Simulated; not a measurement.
# How AgI (Iodargyrite) absorbs and reflects light

Wanted: where AgI (Iodargyrite) starts to absorb, how strongly, and its refractive index. The cell comes from an older database entry, whose edges can differ from later determinations, mostly by under a per cent.

Method: DFT, PBE, plane-wave PAW, default files, scalar-relativistic, independent-particle optical response without local fields.

Most raw output is cut from this account.

The database entry behind the starting cell is an old determination (1935), so it need not match the best structure at ambient conditions.

## 1. Starting point

It takes space group P6_3mc (No. 186, hexagonal). Conventional cell: a = 4.590 Å, b = 4.590 Å, c = 7.520 Å, α = 90.00°, β = 90.00°, γ = 120.00°. Nearest to I lie 4 Ag at 2.78 to 2.82 Å. Nearest to Ag lie 4 I at 2.78 to 2.82 Å. Farther neighbours and most contacts between anions are not listed.

## 2. Ground state and bands

First the ground state: is it a metal or has it a gap?

This step: DFT, PBE, plane-wave PAW, default files, scalar-relativistic, ground state.

Input file input.yaml:

```yaml
crystal:
  lattice:
    - [4.59, 0.0, 0.0]
    - [-2.295, 3.9750566034, 0.0]
    - [0.0, 0.0, 7.52]
  atoms:
    - { symbol: I, position: [0.3333333333, 0.6666666667, 0.5] }
    - { symbol: I, position: [0.6666666667, 0.3333333333, 0.0] }
    - { symbol: Ag, position: [0.3333333333, 0.6666666667, 0.13] }
    - { symbol: Ag, position: [0.6666666667, 0.3333333333, 0.63] }
kpoints:
  mp_grid: { grid: [6, 6, 3] }
  band_path:
    path:
      - [[0.0, 0.0, 0.0], [0.5, 0.0, 0.0], [0.33333333, 0.33333333, 0.0], [0.0, 0.0, 0.0], [0.0, 0.0, 0.5], [0.5, 0.0, 0.5], [0.33333333, 0.33333333, 0.5], [0.0, 0.0, 0.5]]
      - [[0.5, 0.0, 0.5], [0.5, 0.0, 0.0]]
      - [[0.33333333, 0.33333333, 0.0], [0.33333333, 0.33333333, 0.5]]
    npoints: 6
scf:
  occupations: { method: fermi_dirac, width: 0.05 }
  n_extra_bands: 8
hamiltonian:
  xc: pbe
  pseudopotentials: { kind: paw }
output:
  forces: true
  stress: true
  populations: true
  write_bands: true
  write_density: true
  write_potential: true
  elf: true
  volumetric_format: npy
```

Started as:

```console
> dft run input.yaml --threads 4 --pin off --max-ram 8192MiB --backend cpu --events-out ev --progress --plain --runs-dir out
```

It took 7.4 s on 4 threads of Arm Neoverse V1, shared host; peak memory 0.57 GiB; 29 s of CPU time.

Read-outs, printed or worked out from the files:

```
free energy                  : -30207.9623 eV
Fermi energy                 : 7.488 eV
gap by band count            : 1.376 eV
electrons                    : 72
symmetry operations          : 12
pressure                     : 1.830 GPa
volume                       : 137.2 Å³
gap on the path              : 1.376 eV
least direct gap on the path : 1.376 eV
```

There is a gap, 1.38 eV on the path, so no carriers' term is needed. The cell is left with a pressure of 1.8 GPa and forces up to 0.08 eV/Å, as it stands unrelaxed at this level.

Electronic bands along the path, in eV, zero at the Fermi level; v1 is the highest filled band, c1 the lowest empty one:

```csv
point,v4,v3,v2,v1,c1,c2,c3,c4
Γ,-1.46,-0.75,-0.71,-0.71,0.66,1.98,5.07,5.07
halfway,-2.03,-1.99,-1.14,-1.04,2.06,2.96,4.31,5.08
M,-2.90,-2.50,-1.75,-1.38,2.63,2.90,4.10,5.18
halfway,-3.04,-2.55,-1.92,-1.66,3.14,3.52,3.91,5.27
K,-3.27,-2.23,-2.23,-1.97,3.63,3.80,3.80,6.09
halfway,-2.39,-2.14,-1.24,-1.24,2.40,3.37,4.36,4.62
Γ,-1.46,-0.75,-0.71,-0.71,0.66,1.98,5.07,5.07
halfway,-1.36,-1.36,-0.83,-0.83,1.33,2.02,4.87,5.14
A,-1.10,-1.10,-1.10,-1.10,1.98,1.98,4.96,4.96
halfway,-1.87,-1.87,-1.52,-1.52,2.80,2.80,4.26,4.26
L,-1.95,-1.95,-1.94,-1.94,2.54,2.54,4.20,4.20
halfway,-2.33,-2.33,-1.86,-1.86,2.94,2.94,4.53,4.53
H,-2.61,-2.61,-1.84,-1.84,3.22,3.22,4.95,4.95
halfway,-1.92,-1.92,-1.73,-1.73,3.06,3.06,4.29,4.29
A,-1.10,-1.10,-1.10,-1.10,1.98,1.98,4.96,4.96
jump to L,-1.95,-1.95,-1.94,-1.94,2.54,2.54,4.20,4.20
halfway,-2.55,-2.33,-1.70,-1.55,2.38,2.90,4.42,4.46
M,-2.90,-2.50,-1.75,-1.38,2.63,2.90,4.10,5.18
jump to K,-3.27,-2.23,-2.23,-1.97,3.63,3.80,3.80,6.09
halfway,-3.06,-2.17,-2.04,-2.04,3.53,3.53,4.02,5.47
H,-2.61,-2.61,-1.84,-1.84,3.22,3.22,4.95,4.95
```

ELF in the ac plane at fractional y = 0.333, with atoms of I and Ag within 0.2 Å of it. It is the smooth field of the valence electrons, not physical close to the nuclei.

Values, 22 rows by 14 columns, each cell a mean:
```
0.42 0.15 0.07 0.11 0.33 0.64 0.67 0.56 0.32 0.22 0.26 0.51 0.65 0.69
0.36 0.12 0.04 0.08 0.29 0.60 0.69 0.63 0.54 0.46 0.51 0.61 0.68 0.66
0.24 0.07 0.02 0.05 0.18 0.45 0.64 0.67 0.65 0.64 0.65 0.67 0.66 0.53
0.10 0.03 0.01 0.02 0.07 0.20 0.36 0.45 0.50 0.50 0.50 0.47 0.39 0.26
0.06 0.02 0.01 0.02 0.05 0.10 0.15 0.17 0.18 0.19 0.19 0.18 0.16 0.12
0.08 0.05 0.05 0.05 0.07 0.11 0.17 0.23 0.33 0.38 0.36 0.26 0.18 0.13
0.11 0.13 0.16 0.14 0.12 0.14 0.23 0.39 0.55 0.63 0.58 0.44 0.26 0.16
0.17 0.28 0.38 0.32 0.20 0.16 0.26 0.48 0.67 0.80 0.73 0.53 0.32 0.17
0.27 0.48 0.58 0.52 0.34 0.18 0.23 0.45 0.65 0.75 0.69 0.51 0.28 0.16
0.40 0.61 0.67 0.63 0.47 0.23 0.18 0.33 0.50 0.57 0.53 0.38 0.21 0.17
0.52 0.67 0.70 0.67 0.56 0.32 0.16 0.20 0.31 0.37 0.34 0.23 0.16 0.23
0.56 0.67 0.69 0.67 0.59 0.37 0.18 0.14 0.18 0.20 0.19 0.15 0.15 0.28
0.49 0.61 0.64 0.62 0.53 0.34 0.16 0.10 0.11 0.12 0.11 0.09 0.12 0.26
0.34 0.45 0.49 0.46 0.37 0.22 0.09 0.05 0.04 0.04 0.04 0.04 0.07 0.16
0.14 0.21 0.24 0.22 0.16 0.09 0.04 0.02 0.01 0.01 0.01 0.02 0.03 0.06
0.07 0.10 0.12 0.11 0.08 0.05 0.03 0.03 0.04 0.05 0.05 0.03 0.03 0.04
0.09 0.12 0.14 0.13 0.10 0.08 0.10 0.17 0.26 0.31 0.28 0.19 0.11 0.08
0.12 0.15 0.17 0.16 0.13 0.13 0.27 0.46 0.59 0.63 0.61 0.51 0.32 0.15
0.14 0.16 0.18 0.16 0.15 0.23 0.51 0.67 0.68 0.67 0.68 0.69 0.57 0.30
0.19 0.14 0.16 0.15 0.17 0.38 0.65 0.66 0.60 0.56 0.58 0.65 0.67 0.49
0.27 0.14 0.13 0.14 0.23 0.53 0.67 0.60 0.41 0.30 0.36 0.56 0.66 0.62
0.37 0.15 0.10 0.13 0.30 0.62 0.66 0.53 0.25 0.37 0.25 0.47 0.64 0.68
```
Atoms in or near the plane, at fractional coordinates: I at (0.67, 0.00), Ag at (0.67, 0.63).

Electrostatic potential energy in the ac plane at fractional y = 0.333, with atoms of I and Ag within 0.2 Å of it. With pseudopotentials it is smooth inside the atoms' cores, unlike the true potential.

Ten even steps from '_' (-24 eV) to '@' (12 eV), each cell a mean:
```
@@@@@@@@@@%%++--##@@%%====%%
@@@@@@@@@@@@##==--++==--**%%
@@@@@@@@@@@@%%##++====**%%@@
@@@@@@@@@@@@@@%%%%##%%%%@@@@
@@@@@@@@@@@@@@%%%%####%%@@@@
@@@@@@@@@@@@%%##==----**%%@@
@@@@@@@@@@@@##--______::**@@
@@@@@@@@@@@@**::________++%%
@@@@@@@@@@%%**::______..++%%
@@@@%%%%@@@@##==..__..--##%%
@@%%%%%%@@@@%%##++==++##%%@@
@@%%%%%%@@@@@@@@%%%%%%@@@@@@
@@@@@@@@@@@@@@@@@@@@@@@@@@@@
@@@@@@@@@@@@@@@@@@@@@@@@@@@@
@@@@@@@@@@@@@@@@@@@@@@@@@@@@
@@@@@@@@@@@@@@@@@@@@@@@@@@@@
@@@@@@@@@@@@@@@@@@@@@@@@@@@@
@@@@@@@@@@@@@@@@@@@@@@@@@@@@
@@@@@@@@@@@@@@%%******##%%@@
@@@@@@@@@@@@##++------==##%%
@@@@@@@@@@%%**--++%%##--++%%
@@@@@@@@@@%%++==%%@@@@====##
```
Atoms in or near the plane, at fractional coordinates: I at (0.67, 0.00), Ag at (0.67, 0.63).

## 3. Spectrum

With the density converged, the vertical transitions are summed over the zone.

This step: DFT, PBE, plane-wave PAW, default files, scalar-relativistic, independent-particle optical response without local fields.

input.yaml, the sections that differ from step 2:

```yaml
kpoints:
  mp_grid: { grid: [6, 6, 3] }
scf:
  occupations: { method: fixed }
output:
  optics:
    e_range: [0, 20]
    de: 0.05
    sigma: 0.1
    nscf_kmesh: { grid: [9, 9, 4] }
    bands: { spectra_wanted_up_to: 20 }
# crystal, hamiltonian: as in step 2
```

Wall time 2.5 min (4 threads); peak memory 1.8 GiB; 9.7 min of CPU time.

This step gave:

| Item | Value |
| --- | --- |
| electronic dielectric constant ε∞, mean over x, y and z (by symmetry where fewer were run) | 5.652 |
| absorption onset, first axis (α over 10⁴ cm⁻¹, or the direct gap if that lies higher) | 1.421 eV |
| main peak of Im epsilon, first axis | 6.070 eV |
| photocurrent from vertical transitions in a film 500 nm thick on a perfect mirror (two passes), AM1.5G, no front reflection, all carriers collected | 31.31 mA/cm² |
| least direct gap on the mesh | 1.376 eV |
| bands summed | 99 |
| spectra valid up to | 29.54 eV |
| program's estimate of the k-sum error in Im epsilon | 0.04 % |
| electrons in the f-sum | 42.21 |

The Im ε has structure finer than the step of the table below, so its rows give means over 0.5 eV, whole bins alone (the curve runs from 0 to 20 eV). Peaks (eV: height): E ∥ x or y 6.05: 9.67, 7.05: 8.13; E ∥ z 4.15: 6.58, 6.15: 9.90, 7.15: 8.33.

Table of Im ε by photon energy; means over each step:

```csv
photon energy (eV),E ∥ x or y,E ∥ z
1.0,7.4e-4,2.3e-4
1.5,0.521,0.507
2.0,1.03,1.16
2.5,1.20,1.37
3.0,1.52,1.65
3.5,2.76,2.29
4.0,4.29,5.02
4.5,4.31,5.71
5.0,4.27,4.48
5.5,4.93,4.52
6.0,8.27,8.39
6.5,7.32,6.73
7.0,7.82,7.78
7.5,6.41,6.64
8.0,4.46,4.34
8.5,2.53,2.71
9.0,2.92,3.19
9.5,2.15,2.41
10.0,1.88,1.70
10.5,1.68,1.58
11.0,1.40,1.19
11.5,1.26,1.13
12.0,0.990,1.01
12.5,0.963,0.932
13.0,0.959,0.918
13.5,0.838,0.823
14.0,0.908,0.971
14.5,0.950,1.06
15.0,1.07,1.11
15.5,0.933,0.876
16.0,0.909,0.869
16.5,0.809,0.753
17.0,0.708,0.650
17.5,0.613,0.620
18.0,0.544,0.555
18.5,0.560,0.580
19.0,0.581,0.580
19.5,0.559,0.495
```

Re ε against photon energy:

```csv
photon energy (eV),E ∥ x or y,E ∥ z
0,5.61,5.74
1,5.91,6.06
2,6.27,6.49
3,6.83,6.82
4,6.28,8.75
5,5.35,3.70
6,5.64,5.68
7,1.14,1.60
8,-2.00,-2.12
9,-0.429,-0.779
10,-0.349,-0.542
11,-0.290,-0.284
12,-0.105,-0.0559
13,0.201,0.248
14,0.466,0.531
15,0.414,0.270
16,0.394,0.340
17,0.326,0.382
18,0.457,0.456
19,0.533,0.486
20,0.505,0.563
```

Loss function −Im 1/ε at q → 0 against energy loss; read off at these points:

```csv
energy loss (eV),E ∥ x or y,E ∥ z
1.00,0,0
1.50,0.0138,0.0117
2.00,0.0258,0.0268
2.50,0.0285,0.0310
3.00,0.0304,0.0332
3.50,0.0461,0.0360
4.00,0.0771,0.0498
4.50,0.0851,0.101
5.00,0.0915,0.130
5.50,0.0805,0.0519
6.00,0.0787,0.0804
6.50,0.116,0.148
7.00,0.121,0.118
7.50,0.148,0.145
8.00,0.182,0.186
8.50,0.298,0.339
8.70,0.404,0.345
9.00,0.310,0.278
9.50,0.360,0.300
10.00,0.508,0.556
10.50,0.526,0.498
11.00,0.665,0.784
11.50,0.754,0.839
12.00,1.02,0.991
12.30,1.07,1.11
12.35,1.07,1.12
12.50,1.00,1.03
13.00,0.988,1.01
13.35,1.10,1.08
13.50,1.02,0.972
14.00,0.867,0.788
14.50,0.798,0.794
15.00,0.793,0.825
15.50,0.909,1.05
16.00,0.937,1.00
16.50,1.08,1.17
16.65,1.10,1.23
17.00,1.16,1.15
17.50,1.20,1.18
18.00,1.08,1.08
18.50,0.876,0.901
19.00,0.935,1.01
19.50,0.921,1.03
20.00,0.988,0.879
```

The refractive index n and extinction k by photon energy:

```csv
photon energy (eV),"n, E ∥ x or y","k, E ∥ x or y","n, E ∥ z","k, E ∥ z"
0,2.37,0,2.40,0
1,2.43,0,2.46,0
2,2.51,0.207,2.56,0.228
3,2.63,0.283,2.63,0.311
4,2.67,0.911,3.07,0.832
5,2.47,0.874,2.21,1.10
6,2.87,1.61,2.84,1.54
7,2.16,1.87,2.23,1.83
8,1.23,1.88,1.17,1.87
9,1.18,1.35,1.17,1.46
10,0.891,1.07,0.762,1.06
11,0.770,0.939,0.692,0.873
12,0.660,0.736,0.690,0.729
13,0.772,0.629,0.774,0.593
14,0.864,0.530,0.907,0.540
15,0.893,0.619,0.851,0.674
16,0.828,0.540,0.796,0.543
17,0.746,0.480,0.753,0.429
18,0.763,0.354,0.765,0.359
19,0.813,0.358,0.792,0.374
20,0.789,0.343,0.809,0.303
```

Values under 1 per cm are given as 1. Absorption coefficient against photon energy:

```csv
photon energy (eV),E ∥ x or y (1/cm),E ∥ z (1/cm)
0.000,1,1
0.500,1,1
1.000,1,1
1.500,17789,16046
2.000,42019,46248
2.500,59729,67714
3.000,85953,94416
3.500,1.9e5,1.4e5
4.000,3.7e5,3.4e5
4.500,4.1e5,5.2e5
5.000,4.4e5,5.6e5
5.500,5.0e5,3.8e5
6.000,9.8e5,9.4e5
6.500,1.0e6,1.0e6
7.000,1.3e6,1.3e6
7.500,1.5e6,1.5e6
8.000,1.5e6,1.5e6
8.500,1.3e6,1.2e6
9.000,1.2e6,1.3e6
9.500,1.3e6,1.4e6
10.000,1.1e6,1.1e6
10.500,1.2e6,1.2e6
11.000,1.0e6,9.7e5
11.500,1.0e6,9.5e5
12.000,8.9e5,8.9e5
12.500,7.8e5,7.5e5
13.000,8.3e5,7.8e5
13.500,7.1e5,6.7e5
14.000,7.5e5,7.7e5
14.500,7.6e5,8.4e5
15.000,9.4e5,1.0e6
15.500,8.4e5,8.6e5
16.000,8.8e5,8.8e5
16.500,8.8e5,8.7e5
17.000,8.3e5,7.4e5
17.500,7.4e5,7.5e5
18.000,6.5e5,6.6e5
18.500,6.2e5,6.6e5
19.000,6.9e5,7.2e5
19.500,6.8e5,6.4e5
20.000,7.0e5,6.1e5
```

From ε follow the optical constants at some laser and lamp lines:

```csv
wavelength (nm),n xy,k xy,R (%) xy,1/α xy,n z,k z,R (%) z,1/α z
1550,2.41,0.000,17.0,over 1 mm,2.44,0.000,17.5,over 1 mm
1064,2.47,0.000,17.9,640 µm,2.50,0.000,18.3,over 1 mm
800,2.56,0.138,19.3,461 nm,2.61,0.134,20.1,475 nm
633,2.51,0.204,18.8,247 nm,2.56,0.224,19.5,225 nm
405,2.65,0.293,20.9,110 nm,2.64,0.318,20.9,101 nm
365,2.78,0.444,23.3,65 nm,2.74,0.375,22.4,77 nm
308,2.63,0.907,24.8,27 nm,3.06,0.894,29.2,27 nm
```

Rows near the edge hang on the gap, which this functional as a rule makes too small, and phonon-assisted absorption is left out.

A polished face would reflect 19 % of daylight and look grey (CIE x = 0.310, y = 0.324 under D65).

At 1064 nm the birefringence n(z) − n(x) is +0.029: the crystal is uniaxial positive at this level.

The f-sum over the summed bands holds 42.2 of the cell's 72 electrons outside the frozen cores, 40 of which lie in bands more than 12 eV below the Fermi level, whose transitions come at higher energies. Up to 20 eV the strength has a mean oscillator energy of 7.0 eV, close to the main peak.

## 4. Static response with local fields

Perturbation theory gives the static response with local fields and the functional's kernel, and it needs no empty bands.

This step: DFT, PBE, plane-wave PAW, default files, scalar-relativistic, static field response by perturbation theory with local fields.

input.yaml: that of step 3 with these lines changed.

```diff
@@ -17,8 +17,2 @@
   pseudopotentials: { kind: paw }
-output:
-  optics:
-    e_range: [0, 20]
-    de: 0.05
-    sigma: 0.1
-    nscf_kmesh: { grid: [9, 9, 4] }
-    bands: { spectra_wanted_up_to: 20 }
+dielectric: {}
```

The job ended after 89 s (4 threads; peak memory 1.3 GiB).

Read-outs, printed or worked out from the files:

```
electronic dielectric constant ε∞, mean over x, y and z (by symmetry where fewer were run) : 5.229
```

ε∞ with local fields:

```
5.17 0.00 0.00
0.00 5.17 0.00
0.00 0.00 5.34
```

Diagonal elements. Born, by row:

```csv
atom,Z*xx (e),Z*yy (e),Z*zz (e)
I1,-1.185,-1.185,-1.222
I2,-1.185,-1.185,-1.222
Ag3,1.185,1.185,1.222
Ag4,1.185,1.185,1.222
```

Mean Born charges are I -1.20 and Ag +1.20, against formal valences of -1 and +1. The largest lies a little above its ionic value.

## 5. Summary of results

```
gap on the path                                                                                                                                     : 1.38 eV
least direct gap on the path                                                                                                                        : 1.38 eV
electronic dielectric constant ε∞, mean over x, y and z (by symmetry where fewer were run) (independent particles)                                  : 5.65
absorption onset, first axis (α over 10⁴ cm⁻¹, or the direct gap if that lies higher)                                                               : 1.42 eV
main peak of Im epsilon, first axis                                                                                                                 : 6.07 eV
photocurrent from vertical transitions in a film 500 nm thick on a perfect mirror (two passes), AM1.5G, no front reflection, all carriers collected : 31.3 mA/cm²
electronic dielectric constant ε∞, mean over x, y and z (by symmetry where fewer were run) (static response with local fields)                      : 5.23
```

What this shows: At this level (PBE, independent particles) AgI has a mean ε∞ = 5.65 (5.23 with local fields) and n = 2.41 at 1550 nm (E ∥ x); absorption sets in near 1.4 eV, and Im ε peaks at 6.1 eV (E ∥ x). The gap on the path is direct, 1.38 eV. The absorption coefficient passes 10⁴ cm⁻¹ at 1.42 eV, in the infrared, so it absorbs across the visible. Distinct maxima of Im ε, read by a parabola through the highest points, lie at 3.99 eV (4.9), 6.07 eV (9.7), 7.06 eV (8.1) and 9.06 eV (3.2) for E ∥ x or y. The static values by axis are 5.61 (xy), 5.74 (z). The f-sum over the summed bands holds 42.2 of the cell's 72 electrons outside the frozen cores, 40 of which lie in bands more than 12 eV below the Fermi level, whose transitions come at higher energies. Up to 20 eV the strength has a mean oscillator energy of 7.0 eV, close to the main peak. A polished face would reflect 19 % of daylight and look grey (CIE x = 0.310, y = 0.324 under D65). At 1064 nm the birefringence n(z) − n(x) is +0.029: the crystal is uniaxial positive at this level. In the base spectrum excitons and phonon-assisted transitions are missing, and so are local fields; PBE gaps are as a rule too small, which pulls the onset down and ε∞ up. In the base run ε includes the program's bounded estimate of what the bands above those summed add. Spin-orbit coupling is left out although heavy atoms are present. Besides steps told in other documents, this task had 1 step that ran out of time; those not told in a step above aren't shown.

[Logs are printed without paths, hosts, clocks, repeated set-up lines and the standing remarks that a program may print on its own settings, such as how far it seeks lower states.]

[Hosts, paths, dates, database ids (printed as entryN), source tags and the programs' standing remarks are cut or masked in the printed files.]
